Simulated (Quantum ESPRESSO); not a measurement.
# AlAs (F-43m): ranks, pools and solver keys, part 2 of 6

Aim: what layouts of ranks and pools, and solver keys, do to the time of a phonon run on AlAs (F-43m).

Quantum ESPRESSO 7.5; DFT LDA, scalar-relativistic, plane waves, PseudoDojo norm-conserving pseudopotentials.

So far. Step 2 (A probe with smearing): A gap of 1.3 eV opens on this mesh, so the crystal is taken as an insulator; the start stands at -1.5 GPa. Step 4 (Ground state): The cell stands at -0.12 GPa, close enough for phonons. The relaxed cell has a = 5.624 Å (conventional setting).

### 6. Linear response at Γ, 32 ranks, 16 pools

Contents of ph.in:

```
phonons
&inputph
   prefix = 'x'
   outdir = './tmp'
   fildyn = 's.dyn'
   tr2_ph = 1.0d-18
   epsil = .true.
/
0.000000000000 0.000000000000 0.000000000000
```

Run with:

```console
OMP_NUM_THREADS=1 mpirun -n 32 ph.x -nk 16 -in ph.in > ph.out
```

What it wrote:

```text
[banners, grids, parts of the stress and lines that vanish by symmetry left out]
[banner, memory and clock lines left out]
Program PHONON v.7.5

     ./tmp/x.save/

     IMPORTANT: XC functional enforced from input :
     Exchange-correlation= PW
                           (   1   4   0   0   0   0   0)
     Any further DFT definition will be discarded
     Please, verify this is what you really want

     Reading collected, re-writing distributed wavefunctions in ./tmp/

     Number and degeneracy of irreps per q-point
       N         xq(1)         xq(2)         xq(3)   N irreps
       1   0.000000000   0.000000000   0.000000000       2
        3   3

     Calculation of q =    0.0000000   0.0000000   0.0000000

     phonons

     bravais-lattice index     =            2
     lattice parameter (alat)  =      10.6280  a.u.
     unit-cell volume          =     300.1178 (a.u.)^3
     number of atoms/cell      =            2
     number of atomic types    =            2
     kinetic-energy cut-off    =      80.0000  Ry
     charge density cut-off    =     320.0000  Ry
     convergence threshold     =      1.0E-18
     beta                      =       0.7000
     number of iterations used =            4
     Exchange-correlation= PW
                           (   1   4   0   0   0   0   0)

     celldm(1)=   10.62798  celldm(2)=    0.00000  celldm(3)=    0.00000
     celldm(4)=    0.00000  celldm(5)=    0.00000  celldm(6)=    0.00000

     crystal axes: (cart. coord. in units of alat)
               a(1) = ( -0.5000  0.0000  0.5000 )
               a(2) = (  0.0000  0.5000  0.5000 )
               a(3) = ( -0.5000  0.5000  0.0000 )

     reciprocal axes: (cart. coord. in units 2 pi/alat)
               b(1) = ( -1.0000 -1.0000  1.0000 )
               b(2) = (  1.0000  1.0000  1.0000 )
               b(3) = ( -1.0000  1.0000 -1.0000 )

     Atoms inside the unit cell:

     Cartesian axes

     site n.  atom      mass           positions (alat units)
        1  Al     26.9815   tau(    1) = (    0.00000    0.00000    0.00000  )
        2  As     74.9216   tau(    2) = (   -0.25000    0.25000    0.25000  )

     Computing dynamical matrix for
                    q = (   0.0000000   0.0000000   0.0000000 )

     25 Sym.Ops. (with q -> -q+G )

     G cutoff =  915.5697  (  14502 G-vectors)     FFT grid: ( 45, 45, 45)
     number of k points=    29
                       cart. coord. in units 2pi/alat
        k(    1) = (   0.0000000   0.0000000   0.0000000), wk =   0.0039062
        k(    2) = (  -0.1250000   0.1250000  -0.1250000), wk =   0.0312500
        k(    3) = (  -0.2500000   0.2500000  -0.2500000), wk =   0.0312500
        [... further k-points left out ...]

     PseudoPot. # 1 for Al read from file:
     ./pseudo/Al.upf
     Pseudo is Norm-conserving + core correction, Zval =  3.0
     Using radial grid of 1854 points,  6 beta functions with:
                l(1) =   0
                l(2) =   0
                l(3) =   1
                l(4) =   1
                l(5) =   2
                l(6) =   2

     PseudoPot. # 2 for As read from file:
     ./pseudo/As.upf
     Pseudo is Norm-conserving + core correction, Zval = 15.0
     Using radial grid of 1326 points,  6 beta functions with:
                l(1) =   0
                l(2) =   0
                l(3) =   1
                l(4) =   1
                l(5) =   2
                l(6) =   2

     Mode symmetry, T_d (-43m)  point group:

     Electric field:
     Dielectric constant
     Born effective charges as d Force / d E

     Atomic displacements:
     There are    2 irreducible representations

     Representation     1      3 modes -  To be done

     Representation     2      3 modes -  To be done

     Alpha used in Ewald sum =   2.8000

     Electric Fields Calculation

      iter #   1   av.it.:   7.6
      thresh= 1.000E-02 alpha_mix =  0.700 |ddv_scf|^2 =  9.718E-08

      iter #   2   av.it.:  14.9
      thresh= 3.117E-05 alpha_mix =  0.700 |ddv_scf|^2 =  8.044E-09

      iter #   3   av.it.:  15.7
      thresh= 8.969E-06 alpha_mix =  0.700 |ddv_scf|^2 =  2.908E-10

      iter #   4   av.it.:  15.5
      thresh= 1.705E-06 alpha_mix =  0.700 |ddv_scf|^2 =  3.712E-12

      iter #   5   av.it.:  15.1
      thresh= 1.927E-07 alpha_mix =  0.700 |ddv_scf|^2 =  1.154E-14

      iter #   6   av.it.:  14.3
      thresh= 1.074E-08 alpha_mix =  0.700 |ddv_scf|^2 =  2.857E-16

      iter #   7   av.it.:  15.4
      thresh= 1.690E-09 alpha_mix =  0.700 |ddv_scf|^2 =  1.676E-18

      iter #   8   av.it.:  15.6
      thresh= 1.295E-10 alpha_mix =  0.700 |ddv_scf|^2 =  2.095E-20

     End of electric fields calculation

          Dielectric constant in cartesian axis

          (       9.960602729      -0.000000000       0.000000000 )
          (      -0.000000000       9.960602729       0.000000000 )
          (       0.000000000      -0.000000000       9.960602729 )

          Effective charges (d Force / dE) in cartesian axis without acoustic sum rule applied (asr)

           atom    1  Al    Mean Z*:        2.11441
      Ex  (        2.11441        0.00000        0.00000 )
      Ey  (        0.00000        2.11441        0.00000 )
      Ez  (        0.00000        0.00000        2.11441 )
           atom    2  As    Mean Z*:       -2.19902
      Ex  (       -2.19902        0.00000        0.00000 )
      Ey  (        0.00000       -2.19902       -0.00000 )
      Ez  (        0.00000       -0.00000       -2.19902 )

          Effective charges Sum: Mean:       -0.08461
             -0.08461        0.00000        0.00000
              0.00000       -0.08461       -0.00000
              0.00000       -0.00000       -0.08461

          Effective charges (d Force / dE) in cartesian axis with asr applied:
           atom    1  Al    Mean Z*:        2.15672
      E*x (        2.15672       -0.00000       -0.00000 )
      E*y (       -0.00000        2.15672        0.00000 )
      E*z (       -0.00000        0.00000        2.15672 )
           atom    2  As    Mean Z*:       -2.15672
      E*x (       -2.15672        0.00000        0.00000 )
      E*y (        0.00000       -2.15672       -0.00000 )
      E*z (        0.00000       -0.00000       -2.15672 )

     Representation #   1 modes #   1   2   3

     Self-consistent Calculation

      iter #   1   av.it.:  10.8
      thresh= 1.000E-02 alpha_mix =  0.700 |ddv_scf|^2 =  4.153E-06

      iter #   2   av.it.:  15.8
      thresh= 2.038E-04 alpha_mix =  0.700 |ddv_scf|^2 =  1.027E-06

      iter #   3   av.it.:  15.4
      thresh= 1.013E-04 alpha_mix =  0.700 |ddv_scf|^2 =  6.092E-10

      iter #   4   av.it.:  13.6
      thresh= 2.468E-06 alpha_mix =  0.700 |ddv_scf|^2 =  3.263E-12

      iter #   5   av.it.:  14.6
      thresh= 1.806E-07 alpha_mix =  0.700 |ddv_scf|^2 =  8.779E-14

      iter #   6   av.it.:  14.0
      thresh= 2.963E-08 alpha_mix =  0.700 |ddv_scf|^2 =  8.828E-16

      iter #   7   av.it.:  14.9
      thresh= 2.971E-09 alpha_mix =  0.700 |ddv_scf|^2 =  1.646E-17

      iter #   8   av.it.:  14.4
      thresh= 4.057E-10 alpha_mix =  0.700 |ddv_scf|^2 =  9.488E-19

     End of self-consistent calculation

     Convergence has been achieved

     Representation #   2 modes #   4   5   6

     Self-consistent Calculation

      iter #   1   av.it.:   5.1
      thresh= 1.000E-02 alpha_mix =  0.700 |ddv_scf|^2 =  1.625E-09

      iter #   2   av.it.:  15.1
      thresh= 4.031E-06 alpha_mix =  0.700 |ddv_scf|^2 =  1.047E-10

      iter #   3   av.it.:  15.8
      thresh= 1.023E-06 alpha_mix =  0.700 |ddv_scf|^2 =  1.556E-11

      iter #   4   av.it.:  15.6
      thresh= 3.944E-07 alpha_mix =  0.700 |ddv_scf|^2 =  3.669E-13

      iter #   5   av.it.:  15.1
      thresh= 6.057E-08 alpha_mix =  0.700 |ddv_scf|^2 =  1.430E-15

      iter #   6   av.it.:  15.4
      thresh= 3.782E-09 alpha_mix =  0.700 |ddv_scf|^2 =  2.210E-17

      iter #   7   av.it.:  15.0
      thresh= 4.701E-10 alpha_mix =  0.700 |ddv_scf|^2 =  5.716E-19

     End of self-consistent calculation

     Convergence has been achieved

     Number of q in the star =    1
     List of q in the star:
          1   0.000000000   0.000000000   0.000000000

          Dielectric constant in cartesian axis

          (       9.960602729      -0.000000000       0.000000000 )
          (      -0.000000000       9.960602729       0.000000000 )
          (       0.000000000      -0.000000000       9.960602729 )

          Effective charges (d Force / dE) in cartesian axis without acoustic sum rule applied (asr)

           atom    1  Al    Mean Z*:        2.11441
      Ex  (        2.11441        0.00000        0.00000 )
      Ey  (        0.00000        2.11441        0.00000 )
      Ez  (        0.00000        0.00000        2.11441 )
           atom    2  As    Mean Z*:       -2.19902
      Ex  (       -2.19902        0.00000        0.00000 )
      Ey  (        0.00000       -2.19902       -0.00000 )
      Ez  (        0.00000       -0.00000       -2.19902 )

          Effective charges Sum: Mean:       -0.08461
             -0.08461        0.00000        0.00000
              0.00000       -0.08461       -0.00000
              0.00000       -0.00000       -0.08461

          Effective charges (d Force / dE) in cartesian axis with asr applied:
           atom    1  Al    Mean Z*:        2.15672
      E*x (        2.15672       -0.00000       -0.00000 )
      E*y (       -0.00000        2.15672        0.00000 )
      E*z (       -0.00000        0.00000        2.15672 )
           atom    2  As    Mean Z*:       -2.15672
      E*x (       -2.15672        0.00000        0.00000 )
      E*y (        0.00000       -2.15672       -0.00000 )
      E*z (        0.00000       -0.00000       -2.15672 )

     Diagonalizing the dynamical matrix

     q = (    0.000000000   0.000000000   0.000000000 )

 **************************************************************************
     freq (    1) =       0.111730 [THz] =       3.726913 [cm-1]
     freq (    2) =       0.111730 [THz] =       3.726913 [cm-1]
     freq (    3) =       0.111730 [THz] =       3.726913 [cm-1]
     freq (    4) =      10.761423 [THz] =     358.962441 [cm-1]
     freq (    5) =      10.761423 [THz] =     358.962441 [cm-1]
     freq (    6) =      10.761423 [THz] =     358.962441 [cm-1]
 **************************************************************************

     Mode symmetry, T_d (-43m)  point group:

     freq (   1-   3) =          3.7  [cm-1]   --> T_2  G_15 P_4   I+R
     freq (   4-   6) =        359.0  [cm-1]   --> T_2  G_15 P_4   I+R
```

Run time: 51 s. Hardware: 32 MPI ranks of Arm Neoverse N1, host not shared.

Numbers from this step:

| Quantity | Value |
| --- | --- |
| miss of the charge sum rule | 0.08461 e |
| largest acoustic frequency at the zone centre before the sum rule | 3.73 cm⁻¹ |
| highest optical zone-centre mode (no LO-TO term) | 359.0 cm⁻¹ |
| lowest optical zone-centre mode | 359.0 cm⁻¹ |
| mean high-frequency dielectric constant | 9.961 |
| largest Born charge in size (third of the trace) | 2.199 e |

Optical modes; normalised displacements of the dynamical-matrix file. Modes at Γ, with each element's share of the kinetic energy:

```csv
mode,frequency (cm⁻¹),symmetry,Al %,As %
1,359.0,T2,74,26
2,359.0,T2,74,26
3,359.0,T2,74,26
```

Displacements in mode 1 (359.0 cm⁻¹), the largest set to 1:
```
Al1 -1.00  0.68  0.55
As2  0.36 -0.25 -0.20
```

Born charge (rows field, columns displacement), before the sum rule (e), principal values of the symmetric part by kind of site:

```csv
atom,atoms with these values,low,middle,high,mean
Al1,1,2.11,2.11,2.11,2.11
As2,1,-2.20,-2.20,-2.20,-2.20
```

In full for As2:

```
-2.20  0.00  0.00
 0.00 -2.20  0.00
 0.00  0.00 -2.20
```

High-frequency dielectric tensor:

```
9.96 0.00 0.00
0.00 9.96 0.00
0.00 0.00 9.96
```

The highest optical mode without the LO-TO term lies at 359.0 cm⁻¹; 23 response iterations.

### 7. Self-consistent run for the response, 32 ranks, 1 pool

Contents of scf.in:

```
&control
   calculation = 'scf'
   prefix = 'x'
   outdir = './tmp'
   pseudo_dir = './pseudo'
   tprnfor = .true.
   tstress = .true.
/
&system
   ibrav = 2
   celldm(1) = 10.62797627
   nat = 2
   ntyp = 2
   ecutwfc = 80.0
   occupations = 'fixed'
   nbnd = 11
/
&electrons
   conv_thr = 1.0d-12
   mixing_beta = 0.7
   electron_maxstep = 100
/
ATOMIC_SPECIES
 Al     26.9815  Al.upf
 As     74.9216  As.upf
ATOMIC_POSITIONS crystal
 Al     0.000000000   0.000000000   0.000000000
 As     0.250000000   0.250000000   0.250000000
K_POINTS automatic
 8 8 8 0 0 0
```

Run with:

```console
OMP_NUM_THREADS=1 mpirun -n 32 pw.x -nk 1 -in scf.in > scf.out
```

What it wrote:

```text
[banners, grids, parts of the stress and lines that vanish by symmetry left out]
[banner, memory and clock lines left out]
Program PWSCF v.7.5

[...]
kinetic-energy cutoff     =      80.0000  Ry
     charge density cutoff     =     320.0000  Ry
     scf convergence threshold =      1.0E-12
[...]
Exchange-correlation= SLA  PW   NOGX NOGC
                           (   1   4   0   0   0   0   0)
[...]
24 Sym. Ops. (no inversion) found
[...]
number of k points=    29
[...]
c_bands:  1 eigenvalues not converged
[...]
End of self-consistent calculation
[...]
highest occupied, lowest unoccupied level (ev):     6.4643    7.7859
!    total energy              =    -216.74436448 Ry
[...]
convergence has been achieved in  11 iterations
[...]
atom    1 type  1   force =     0.00000000   -0.00000000    0.00000000
     atom    2 type  2   force =     0.00000000    0.00000000    0.00000000
     Total force =     0.000000     Total SCF correction =     0.000000
[...]
total   stress  (Ry/bohr**3)                   (kbar)     P=       -1.20
[...]
XML data file, charge density, pseudopotentials, collected wavefunctions
```

The job ended after 4.7 s (32 MPI ranks).

### 8. Zone-centre response, 32 ranks, 1 pool

It starts from a fresh copy of the ground state of step 7.

ph.in is that of step 6.

Run with:

```console
OMP_NUM_THREADS=1 mpirun -n 32 ph.x -nk 1 -in ph.in > ph.out
```

What it wrote:

```text
[banners, grids, parts of the stress and lines that vanish by symmetry left out]
[banner, memory and clock lines left out]
Program PHONON v.7.5

[...]
Exchange-correlation= PW
                           (   1   4   0   0   0   0   0)
[...]
kinetic-energy cut-off    =      80.0000  Ry
     charge density cut-off    =     320.0000  Ry
     convergence threshold     =      1.0E-18
[...]
Exchange-correlation= PW
                           (   1   4   0   0   0   0   0)
[...]
q = (   0.0000000   0.0000000   0.0000000 )
     25 Sym.Ops. (with q -> -q+G )
     G cutoff =  915.5697  (    906 G-vectors)     FFT grid: ( 45, 45, 45)
     number of k points=    29
[...]
Mode symmetry, T_d (-43m)  point group:
[...]
Dielectric constant
[...]
End of electric fields calculation
          Dielectric constant in cartesian axis
          (       9.960603225       0.000000000      -0.000000000 )
[...]
Ey  (       -0.00000        2.11442       -0.00000 )
      Ez  (       -0.00000       -0.00000        2.11442 )
           atom    2  As    Mean Z*:       -2.19913
      Ex  (       -2.19913        0.00000        0.00000 )
      Ey  (        0.00000       -2.19913       -0.00000 )
      Ez  (        0.00000       -0.00000       -2.19913 )
          Effective charges Sum: Mean:       -0.08472
[...]
Effective charges (d Force / dE) in cartesian axis with asr applied:
           atom    1  Al    Mean Z*:        2.15677
[...]
atom    2  As    Mean Z*:       -2.15677
[...]
q = (    0.000000000   0.000000000   0.000000000 )
[...]
freq (    1) =       0.108851 [THz] =       3.630868 [cm-1]
     freq (    2) =       0.108851 [THz] =       3.630868 [cm-1]
     freq (    3) =       0.108851 [THz] =       3.630868 [cm-1]
     freq (    4) =      10.761413 [THz] =     358.962104 [cm-1]
     freq (    5) =      10.761413 [THz] =     358.962104 [cm-1]
     freq (    6) =      10.761413 [THz] =     358.962104 [cm-1]
[...]
Mode symmetry, T_d (-43m)  point group:
     freq (   1-   3) =          3.6  [cm-1]   --> T_2  G_15 P_4   I+R
     freq (   4-   6) =        359.0  [cm-1]   --> T_2  G_15 P_4   I+R
```

Wall time 95 s (32 MPI ranks).

The highest optical mode without the LO-TO term lies at 359.0 cm⁻¹, +0.0 from the run before; 22 response iterations.

### 9. Self-consistent run for the response, 16 ranks, 16 pools

scf.in is that of step 7.

Run with:

```console
OMP_NUM_THREADS=1 mpirun -n 16 pw.x -nk 16 -in scf.in > scf.out
```

What it wrote:

```text
[banners, grids, parts of the stress and lines that vanish by symmetry left out]
[banner, memory and clock lines left out]
Program PWSCF v.7.5

[...]
kinetic-energy cutoff     =      80.0000  Ry
     charge density cutoff     =     320.0000  Ry
     scf convergence threshold =      1.0E-12
[...]
Exchange-correlation= SLA  PW   NOGX NOGC
                           (   1   4   0   0   0   0   0)
[...]
24 Sym. Ops. (no inversion) found
[...]
number of k points=    29
[...]
End of self-consistent calculation
[...]
highest occupied, lowest unoccupied level (ev):     6.4643    7.7859
!    total energy              =    -216.74436448 Ry
[...]
convergence has been achieved in  11 iterations
[...]
atom    1 type  1   force =     0.00000000    0.00000000   -0.00000000
     atom    2 type  2   force =    -0.00000000    0.00000000   -0.00000000
     Total force =     0.000000     Total SCF correction =     0.000000
[...]
total   stress  (Ry/bohr**3)                   (kbar)     P=       -1.20
[...]
XML data file, charge density, pseudopotentials, collected wavefunctions
```

It took 5.1 s on 16 MPI ranks.

### 10. Linear response at Γ, 16 ranks, 16 pools

It starts from a fresh copy of the ground state of step 9.

ph.in is that of step 8.

Run with:

```console
OMP_NUM_THREADS=1 mpirun -n 16 ph.x -nk 16 -in ph.in > ph.out
```

What it wrote:

```text
[banners, grids, parts of the stress and lines that vanish by symmetry left out]
[banner, memory and clock lines left out]
Program PHONON v.7.5

[...]
Exchange-correlation= PW
                           (   1   4   0   0   0   0   0)
[...]
kinetic-energy cut-off    =      80.0000  Ry
     charge density cut-off    =     320.0000  Ry
     convergence threshold     =      1.0E-18
[...]
Exchange-correlation= PW
                           (   1   4   0   0   0   0   0)
[...]
q = (   0.0000000   0.0000000   0.0000000 )
     25 Sym.Ops. (with q -> -q+G )
     G cutoff =  915.5697  (  29003 G-vectors)     FFT grid: ( 45, 45, 45)
     number of k points=    29
[...]
Mode symmetry, T_d (-43m)  point group:
[...]
Dielectric constant
[...]
End of electric fields calculation
          Dielectric constant in cartesian axis
          (       9.960608045       0.000000000       0.000000000 )
[...]
Ey  (       -0.00000        2.11441        0.00000 )
      Ez  (        0.00000        0.00000        2.11441 )
           atom    2  As    Mean Z*:       -2.19902
      Ex  (       -2.19902        0.00000       -0.00000 )
      Ey  (        0.00000       -2.19902        0.00000 )
      Ez  (       -0.00000        0.00000       -2.19902 )
          Effective charges Sum: Mean:       -0.08461
[...]
Effective charges (d Force / dE) in cartesian axis with asr applied:
           atom    1  Al    Mean Z*:        2.15672
[...]
atom    2  As    Mean Z*:       -2.15672
[...]
q = (    0.000000000   0.000000000   0.000000000 )
[...]
freq (    1) =       0.080462 [THz] =       2.683913 [cm-1]
     freq (    2) =       0.080462 [THz] =       2.683913 [cm-1]
     freq (    3) =       0.080462 [THz] =       2.683913 [cm-1]
     freq (    4) =      10.761325 [THz] =     358.959150 [cm-1]
     freq (    5) =      10.761325 [THz] =     358.959150 [cm-1]
     freq (    6) =      10.761325 [THz] =     358.959150 [cm-1]
[...]
Mode symmetry, T_d (-43m)  point group:
     freq (   1-   3) =          2.7  [cm-1]   --> T_2  G_15 P_4   I+R
     freq (   4-   6) =        359.0  [cm-1]   --> T_2  G_15 P_4   I+R
```

Run time: 86 s. Hardware: 16 MPI ranks; 23 min of CPU time.

The highest optical mode without the LO-TO term lies at 359.0 cm⁻¹, +0.0 from the run before; 23 response iterations.

### 11. Ground state, 16 ranks, 1 pool

scf.in is that of step 9.

Run with:

```console
OMP_NUM_THREADS=1 mpirun -n 16 pw.x -nk 1 -in scf.in > scf.out
```

What it wrote:

```text
[banners, grids, parts of the stress and lines that vanish by symmetry left out]
[banner, memory and clock lines left out]
Program PWSCF v.7.5

[...]
kinetic-energy cutoff     =      80.0000  Ry
     charge density cutoff     =     320.0000  Ry
     scf convergence threshold =      1.0E-12
[...]
Exchange-correlation= SLA  PW   NOGX NOGC
                           (   1   4   0   0   0   0   0)
[...]
24 Sym. Ops. (no inversion) found
[...]
number of k points=    29
[...]
c_bands:  1 eigenvalues not converged
[...]
End of self-consistent calculation
[...]
highest occupied, lowest unoccupied level (ev):     6.4643    7.7859
!    total energy              =    -216.74436448 Ry
[...]
convergence has been achieved in  11 iterations
[...]
atom    1 type  1   force =    -0.00000000    0.00000000    0.00000000
     atom    2 type  2   force =     0.00000000   -0.00000000    0.00000000
     Total force =     0.000000     Total SCF correction =     0.000000
[...]
total   stress  (Ry/bohr**3)                   (kbar)     P=       -1.20
[...]
XML data file, charge density, pseudopotentials, collected wavefunctions
```

Wall time 5 s (16 MPI ranks); 77 s of CPU time.

(Continued in part 3 of 6.)

[Host names and launcher messages were left out of these logs when they were recorded.]

[Logs are printed without paths, hosts, clocks, repeated set-up lines and the standing remarks that a program may print on its own settings, such as how far it seeks lower states.]

[Hosts, paths, dates, database ids (printed as entryN), source tags and the programs' standing remarks are cut or masked in the printed files.]
